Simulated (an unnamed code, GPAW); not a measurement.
# Optical response of a layer of BeI2 (model structure), part 2 of 2

Wanted: the polarisability per area and the absorbance of a BeI2 (model structure) sheet. The cell was made here by substitution or stacking, whether or not such a phase is known. The cell is first relaxed with the unnamed code.

GPAW 26.7.0; DFT, PBE, plane-wave PAW (GPAW data sets), scalar-relativistic, RPA, optical limit.

So far: Starting point; Relaxation.

### 3. Ground state

First the ground state: is it a metal or has it a gap?

This step: DFT, PBE, plane-wave PAW (GPAW data sets), scalar-relativistic, ground state (GPAW 26.7.0).

The cell differs from the one that the last finished run ended in (c 30.015 → 19.440 Å).

File gs.py:

```python
from ase import Atoms
from ase.dft.bandgap import bandgap
from gpaw import GPAW, PW, FermiDirac

atoms = Atoms(['I', 'I', 'Be'],
              cell=[[3.84881016, 0.00000000, 0.00000000],
                    [-1.92440508, 3.33316738, 0.00000000],
                    [0.00000000, 0.00000000, 19.44000000]],
              scaled_positions=[[0.00000000, 0.00000000, 0.57783701],
                                [0.66666667, 0.33333333, 0.42216299],
                                [0.33333333, 0.66666667, 0.50000000]],
              pbc=[True, True, False])
atoms.calc = GPAW(mode=PW(450), xc='PBE', kpts={'size': (7, 7, 1), 'gamma': True},
                  occupations=FermiDirac(0.05), maxiter=150, txt='gs.txt')
print('energy (eV)', atoms.get_potential_energy())
print('Fermi level (eV)', atoms.calc.get_fermi_level())
print('valence electrons', atoms.calc.get_number_of_electrons())
print('gap (eV)', bandgap(atoms.calc, output=None)[0])
print('direct gap (eV)', bandgap(atoms.calc, direct=True, output=None)[0])
atoms.calc.write('gs.gpw')
```

Launch:

```sh
> OMP_NUM_THREADS=1 python gs.py
```

Numbers of over 12 decimals in the logs are rounded to 6 here.

What it wrote:

```text
__  _  _
 | _ |_)|_||  |
 |__||  | ||/\| - 26.7.0

Versions:
  Python: 3.12.14
  ASE:    3.29.0
  Numpy:  2.5.5
  Scipy:  1.18.1
  Libxc:  7.0.0

Input parameters:
  mode=PW(ecut=450.000000),
  kpts=MonkhorstPack(size=(7, 7, 1), gamma=True),
  maxiter=150,
  occupations=Occupations(name='fermi-dirac', width=0.05, fixmagmom=False),
  xc=XC(name='PBE')

Diagonalizing LCAO Hamiltonian
Converting LCAO to pw mode

       I
         Be

             I

Atoms  # Å, Bohr magnetons
|   | symbol |         x |        y |         z |    initial magnetic moments |
| 0 |      I |  0.000000 | 0.000000 | 11.233151 | ( 0.0000,  0.0000,  0.0000) |
| 1 |      I |  1.924405 | 1.111056 |  8.206849 | ( 0.0000,  0.0000,  0.0000) |
| 2 |     Be | -0.000000 | 2.222112 |  9.720000 | ( 0.0000,  0.0000,  0.0000) |

Unit cell  # Å
| periodic |         x |        y |         z |   lengths |     angles |
|      yes |  3.848810 | 0.000000 |  0.000000 |  3.848810 |  90.000000 |
|      yes | -1.924405 | 3.333167 |  0.000000 |  3.848810 |  90.000000 |
|       no |  0.000000 | 0.000000 | 19.440000 | 19.440000 | 120.000000 |

Number of symmetries: 2
Symmetry operations  # r_c * U_cc + t_c -> r_c
|   | kind |            matrix            |
| 0 |  E   |  1, 0, 0,  0, 1, 0,  0, 0, 1 |
| 1 |  σ   | -1, 0, 0,  1, 1, 0,  0, 0, 1 |

BZ-sampling:
  Number of BZ points: 49
  Number of IBZ points: 16

  Monkhorst-Pack size: [7, 7, 1]
  Monkhorst-Pack shift: [0, 0, 0]

K-points  # in reciprocal-cell coordinates
|     |                                coordinates |     weight |
|   0 | (  0.00000000,   0.00000000,   0.00000000) | 0.02040816 |
|   1 | (  0.00000000,   0.14285714,   0.00000000) | 0.04081633 |
|   2 | (  0.00000000,   0.28571429,   0.00000000) | 0.04081633 |
|   3 | (  0.00000000,   0.42857143,   0.00000000) | 0.04081633 |
|   4 | (  0.14285714,   0.00000000,   0.00000000) | 0.08163265 |
|   5 | (  0.14285714,   0.14285714,   0.00000000) | 0.08163265 |
|   6 | (  0.14285714,   0.28571429,   0.00000000) | 0.08163265 |
|   7 | (  0.14285714,   0.42857143,   0.00000000) | 0.04081633 |
|   8 | (  0.28571429,  -0.14285714,   0.00000000) | 0.04081633 |
|   9 | (  0.28571429,   0.00000000,   0.00000000) | 0.08163265 |
| ... |                                            |            |
|  15 | (  0.42857143,   0.42857143,   0.00000000) | 0.08163265 |

Plane wave coefficients: 5467
Cutoff: 450.000000 eV

Spin-components: 1 (collinear spins)
Bands:           12
Projectors:      13
Spin-degeneracy: 2
Datatype:        complex128

Parallelization:
  kpt:    1
  domain: 1
  band:   1

Density:
  Valence electrons: 16.0
  Components: 1
  Grid points: [20 20 96]
  Charge: 0.0  # |e|

Potential:
  Grid points: [20 20 96]

species:
  I:
    name:    Iodine
    id:
    Z:       53.0
    valence: 7
    core:    46
    charge:  0.0  # [|e|]
    compensation charges:
      type: gauss
      rc: 0.37  # [Å]
      lmax: 2
    cutoffs:
      filter: 2.06  # [Å]
      core: 2.90  # [Å]
    projectors
    | kind |    occ | energy [eV] | rcut [Å] |
    |   5s |  2.000 |     -17.382 |    1.164 |
    |   5p |  5.000 |      -7.088 |    1.164 |
    |    s |        |       9.829 |    1.164 |
    |    p |        |      20.123 |    1.164 |
    |    d |        |       0.000 |    1.164 |

    Using partial waves for I as LCAO basis

  Be:
    name:    Beryllium
    id:
    Z:       4.0
    valence: 2
    core:    2
    charge:  0.0  # [|e|]
    compensation charges:
      type: gauss
      rc: 0.25  # [Å]
      lmax: 2
    cutoffs:
      filter: 1.42  # [Å]
      core: 1.77  # [Å]
    projectors
    | kind |    occ | energy [eV] | rcut [Å] |
    |   2s |  2.000 |      -5.610 |    0.794 |
    |   2p |  0.000 |      -2.018 |    0.794 |
    |    s |        |      21.602 |    0.794 |

    Using partial waves for Be as LCAO basis

Reference energy: -387479.776306  # eV

eigensolver:
  PPCG
  Converge bands: occupied
  niter=2

density mixing:
  MSR1-Mixer
  Pratt-step length: 0.05
  Maximum mixing coefficient: 0.75
  Old densities: 10
  SVD Regularization: 0.005
  Good broyden scale: 1.0
  Trust region scale: 1.0
  Backstep threshold: 4.0
  History deletion threshold: 6.0
  Fourier metric: weight=20.0, sigma=0.015

occupation numbers:
  Fermi-Dirac:
    width: 0.0500  # eV

poisson solver:
  ecut: 3600.000000  # eV

xc functional:
  name: PBE with 2 nearest neighbor stencil

convergence criteria:
- Maximum [total energy] change in last 3 cyles: 0.0005 eV / valence electron
- Maximum integral of absolute [dens]ity change: 0.0001 electrons / valence electron
- Maximum integral of absolute [eigenst]ate change: 4e-08 eV^2 / valence electron
maximum number of iterations: 150

SCF iterations
|iter     |      energy | eigst |  dens |
|iter:   1||   -7.580766 | -0.75 |       |
|iter:   2||   -7.584596 | -2.44 | -1.32 |
|iter:   3||   -7.586063c| -3.03 | -1.35 |
|iter:   4||   -7.587663c| -3.43 | -1.84 |
|iter:   5||   -7.586532c| -4.19 | -2.32 |
|iter:   6||   -7.586619c| -5.14 | -2.64 |
|iter:   7||   -7.586624c| -6.35 | -3.38 |
|iter:   8||   -7.586624c| -7.30 | -4.09c|
|iter:   9||   -7.586624c| -7.64c| -4.62c|

Converged in 9 steps
Energy contributions relative to reference atoms: (reference = -387479.776306)

Energy contributions:
  Kinetic:          12.142487
  Coulomb:         -10.711584
  Zero:             -0.048274
  External:          0.000000
  Xc:               -8.969253
  Entropy:          -0.000000
  Spinorbit:         0.000000
  ----------------------------
  Free energy:      -7.586624
  Extrapolated:     -7.586624

dipole moment: (-7.707882, -17.318655, 0.000225)  # |e|*Ang

Fermi level: -1.133
Eigenvalues  # (at kpt = [0.000, 0.000, 0.000])
| band index |      eig [eV] | occ [0-2] |
|          0 |       -15.577 |     2.000 |
|          1 |       -14.637 |     2.000 |
|          2 |        -6.622 |     2.000 |
|          3 |        -3.639 |     2.000 |
|          4 |        -2.774 |     2.000 |
|          5 |        -2.774 |     2.000 |
|          6 |        -2.752 |     2.000 |
|          7 |        -2.752 |     2.000 |
|          8 |         1.397 |     0.000 |
|          9 |         1.537 |     0.000 |
|         10 |         2.175 |     0.000 |
|         11 |         2.175 |     0.000 |

Gap: 2.610 eV
Transition (v -> c):
  (s=0, k=4, n=7, [0.14, 0.00, 0.00]) -> (s=0, k=13, n=8, [0.43, 0.00, 0.00])
Direct/indirect transitions are different
Direct gap: 3.047 eV
Transition at: (s=0, k=13, n=7, [0.43, 0.00, 0.00])
vacuum-level: 3.288  # V

--- standard output ---
energy (eV) -7.586624
Fermi level (eV) -1.132591
valence electrons 16.0
gap (eV) 2.609640
direct gap (eV) 3.046854
```

Hardware: 1 thread of Arm Neoverse V2, shared host.

This step gave:

```
energy                 : -7.587 eV
Fermi energy           : -1.133 eV
gap on the k-mesh      : 2.610 eV
direct gap on the mesh : 3.047 eV
electrons              : 16
```

There is a gap, 2.61 eV on this mesh (points off the mesh can give less), so no carriers' term is needed.

### 4. Bands for the response

At the fixed density, many empty bands are solved on the mesh of the response, since the spectrum sums over them.

This step: DFT, PBE, plane-wave PAW (GPAW data sets), scalar-relativistic, bands at fixed density (GPAW 26.7.0).

File nscf.py:

```python
from ase.dft.bandgap import bandgap
from gpaw import GPAW, FermiDirac

calc = GPAW('gs.gpw').fixed_density(kpts={'size': (16, 16, 1), 'gamma': True}, nbands=27, convergence={'bands': 21},
                                    occupations=FermiDirac(0.001), txt='nscf.txt')
print('gap (eV)', bandgap(calc, output=None)[0])
print('direct gap (eV)', bandgap(calc, direct=True, output=None)[0])
calc.write('full.gpw', mode='all')
```

Launch:

```sh
> OMP_NUM_THREADS=1 python nscf.py
```

What it wrote:

```text
Diagonalizing LCAO Hamiltonian
Converting LCAO to pw mode
convergence criteria:
- Maximum integral of absolute [eigenst]ate change: 4e-08 eV^2 / valence electron
maximum number of iterations: 150

SCF iterations
|iter     |      energy | eigst |  dens |
|iter:   1||             | +2.13 |       |
|iter:   2||             | +1.16 |       |
|iter:   3||             | +0.01 |       |
|iter:   4||             | -1.50 |       |
|iter:   5||             | -3.04 |       |
|iter:   6||             | -4.40 |       |
|iter:   7||             | -5.62 |       |
|iter:   8||             | -6.87 |       |
|iter:   9||             | -7.46c|       |
SCF steps: 9
  __  _  _
 | _ |_)|_||  |
 |__||  | ||/\| - 26.7.0

Versions:
  Python: 3.12.14
  ASE:    3.29.0
  Numpy:  2.5.5
  Scipy:  1.18.1
  Libxc:  7.0.0

Input parameters:
  mode=PW(ecut=450.000000),
  convergence={'bands': 21},
  gpts=array([20, 20, 96]),
  kpts=MonkhorstPack(size=(16, 16, 1), gamma=True),
  maxiter=150,
  nbands=27,
  occupations=Occupations(name='fermi-dirac', width=0.001, fixmagmom=False),
  parallel={},
  xc=XC(name='PBE')

--- standard output ---
gap (eV) 2.526956
direct gap (eV) 3.001745
```

Read-outs, printed or worked out from the files:

| Property | Result |
| --- | --- |
| gap on the k-mesh | 2.527 eV |
| direct gap on the mesh | 3.002 eV |

### 5. Dielectric function, RPA

Local fields let the induced charge screen the field inside the cell, which as a rule lowers ε, most along directions where the density is uneven.

This step: DFT, PBE, plane-wave PAW (GPAW data sets), scalar-relativistic, RPA, optical limit (GPAW 26.7.0).

File df.py:

```python
from gpaw.response.df import DielectricFunction

df = DielectricFunction('full.gpw', frequencies={'type': 'nonlinear', 'domega0': 0.03, 'omega2': 8},
                        ecut=80,
                        eta=0.1,
                        nbands=21,
                        truncation='2D',
                        txt='df.txt')
for direction in ['x', 'z']:
    df.get_polarizability(xc='RPA', direction=direction, filename=f'df_{direction}.csv')
```

Launch:

```sh
> OMP_NUM_THREADS=1 python df.py
```

What it wrote:

```text
Using integrator: PointIntegrator
NonLinearFrequencyDescriptor(from 0.000 to 23.742 eV, 356 points)
Nonperiodic BCs:  [False False  True]
Using integrator: PointIntegrator
NonLinearFrequencyDescriptor(from 0.000 to 23.742 eV, 356 points)
Nonperiodic BCs:  [False False  True]

Calculating chi0 body with:
    Ground state adapter containing:
    Number of spins: 1
    Number of kpoints: 256
    Number of irreducible kpoints: 73
    Number of completely occupied states: 8
    Number of partially occupied states: 8

    Linear response parametrization:
    q_c: [0.0, 0.0, 0.0]
    Number of frequency points: 356
    Planewave cutoff: 80.0
    Number of bands: 21
    Number of planewaves: 395
    Broadening (eta): 0.1

Integrating chi0 body.

Symmetries of q_c:
    Direct symmetries (Uq -> q): 2
    Indirect symmetries (TUq -> q): 2
In total 4 allowed symmetries.

73 groups of equivalent kpoints. 71.484375% reduction.

Integral kind: spectral function

Calculating chi0 optical extensions with:
    Ground state adapter containing:
    Number of spins: 1
    Number of kpoints: 256
    Number of irreducible kpoints: 73
    Number of completely occupied states: 8
    Number of partially occupied states: 8

    Linear response parametrization:
    Number of frequency points: 356
    Planewave cutoff: 80.0
    Number of bands: 21
    Number of planewaves: 395
    Broadening (eta): 0.1
Integrating chi0 head and wings.

Symmetries of q_c:
    Direct symmetries (Uq -> q): 2
    Indirect symmetries (TUq -> q): 2
In total 4 allowed symmetries.

73 groups of equivalent kpoints. 71.484375% reduction.

Integral kind: spectral function wings
```

Numbers from this step:

- static polarisability along x: 2.368 Å
- strongest absorbance peak: 4.941 eV
- peak absorbance: 18.35 %

The absorbance of the free sheet, E ∥ x has structure finer than the step of the table below, so its rows give means over 0.25 eV, whole bins alone (the curve runs from 0 to 5.42 eV). Peaks (eV: height): 4.934: 18.3.

Values under the direct gap are tails of Lorentzian lines. Table of absorbance of the free sheet, E ∥ x by photon energy; means over each step:

| photon energy (eV) | absorbance of the free sheet, E ∥ x (%) |
| --- | --- |
| 0.25 | 6.3e-4 |
| 0.50 | 0.00239 |
| 0.75 | 0.00545 |
| 1.00 | 0.0100 |
| 1.25 | 0.0164 |
| 1.50 | 0.0250 |
| 1.75 | 0.0368 |
| 2.00 | 0.0530 |
| 2.25 | 0.0760 |
| 2.50 | 0.111 |
| 2.75 | 0.175 |
| 3.00 | 0.375 |
| 3.25 | 0.833 |
| 3.50 | 1.42 |
| 3.75 | 2.09 |
| 4.00 | 2.87 |
| 4.25 | 5.19 |
| 4.50 | 8.18 |
| 4.75 | 12.7 |
| 5.00 | 16.5 |
| 5.25 | 15.3 |

The Im polarisability per area has structure finer than the step of the table below, so its rows give means over 0.1 eV, whole bins alone (the curve runs from 0 to 5.42 eV). Peaks (eV: height): E ∥ x 4.93: 7.26.

Values under the direct gap are tails of Lorentzian lines. Im polarisability per area against photon energy; means over each step:

```
photon energy (eV)  E ∥ x (Å)  E ∥ z (Å)
               0.1    0.00143     3.6e-5
               0.2    0.00290     7.3e-5
               0.3    0.00435     1.1e-4
               0.4    0.00583     1.5e-4
               0.5    0.00733     1.8e-4
               0.6    0.00887     2.2e-4
               0.7     0.0105     2.6e-4
               0.8     0.0121     2.9e-4
               0.9     0.0138     3.3e-4
               1.0     0.0156     3.7e-4
               1.1     0.0175     4.1e-4
               1.2     0.0194     4.5e-4
               1.3     0.0215     4.9e-4
               1.4     0.0237     5.3e-4
               1.5     0.0261     5.7e-4
               1.6     0.0287     6.1e-4
               1.7     0.0314     6.5e-4
               1.8     0.0344     7.0e-4
               1.9     0.0377     7.4e-4
               2.0     0.0415     7.9e-4
               2.1     0.0456     8.3e-4
               2.2     0.0502     8.8e-4
               2.3     0.0555     9.3e-4
               2.4     0.0618     9.8e-4
               2.5     0.0691    0.00103
               2.6     0.0786    0.00109
               2.7     0.0905    0.00115
               2.8      0.108    0.00121
               2.9      0.137    0.00127
               3.0      0.190    0.00133
               3.1      0.270    0.00141
               3.2      0.350    0.00150
               3.3      0.461    0.00159
               3.4      0.527    0.00167
               3.5      0.655    0.00176
               3.6      0.753    0.00189
               3.7      0.818    0.00204
               3.8      0.961    0.00222
               3.9       1.06    0.00245
               4.0       1.10    0.00263
               4.1       1.40    0.00286
               4.2       1.83    0.00311
               4.3       2.24    0.00335
               4.4       2.55    0.00364
               4.5       3.10    0.00416
               4.6       3.77    0.00483
               4.7       4.28    0.00555
               4.8       5.41    0.00653
               4.9       6.75    0.00737
               5.0       6.45    0.00885
               5.1       5.52     0.0117
               5.2       5.54     0.0160
               5.3       5.41     0.0172
```

Re polarisability per area against photon energy:

```
photon energy (eV)  E ∥ x (Å)  E ∥ z (Å)
               0.0       2.37      0.390
               0.2       2.37      0.390
               0.4       2.38      0.390
               0.6       2.39      0.390
               0.8       2.42      0.391
               1.0       2.44      0.391
               1.2       2.48      0.392
               1.4       2.52      0.393
               1.6       2.57      0.394
               1.8       2.64      0.396
               2.0       2.71      0.397
               2.2       2.80      0.399
               2.4       2.91      0.401
               2.6       3.05      0.403
               2.8       3.23      0.405
               3.0       3.47      0.408
               3.2       3.69      0.410
               3.4       3.87      0.413
               3.6       4.04      0.417
               3.8       4.35      0.421
               4.0       4.68      0.425
               4.2       5.20      0.429
               4.4       5.36      0.435
               4.6       5.46      0.441
               4.8       5.57      0.447
               5.0       2.31      0.456
               5.2       2.26      0.463
               5.4       2.22      0.470
```

### 6. Results

| Property | Result |
| --- | --- |
| static polarisability along x | 2.37 Å |
| strongest absorbance peak | 4.94 eV |
| peak absorbance | 18.3 % |

At this level (PBE, RPA) the BeI2 sheet has a static in-plane polarisability of 2.37 Å and absorbs 0.1 % of green light at normal incidence. In the base run the highest peak of the absorbance is 18.3 % of normally incident light, at 4.94 eV (E ∥ x, up to 5 eV). On the mesh the gap is 2.53 eV and the least direct gap 3.00 eV, so on this mesh the band edges lie at different points. Excitons and phonon-assisted transitions are missing; PBE gaps are as a rule too small, which pulls the onset down and the polarisability up. Spin-orbit coupling is left out although heavy atoms are present. The sum runs over mesh points, so small or evenly spaced maxima can still be ripples of the mesh. The curves end at 5 eV, about where the summed bands run out. GPAW gives the polarisability directly, with the Coulomb interaction cut off across the sheet. The mesh misses the corner K of the hexagonal zone, so gaps read from it can be too wide where band edges lie there.

[Machine, clock and banner lines and Python warnings are left out of the logs.]

[Logs are printed without paths, hosts, clocks, repeated set-up lines and the standing remarks that a program may print on its own settings, such as how far it seeks lower states.]

[Hosts, paths, dates, database ids (printed as entryN), source tags and the programs' standing remarks are cut or masked in the printed files.]
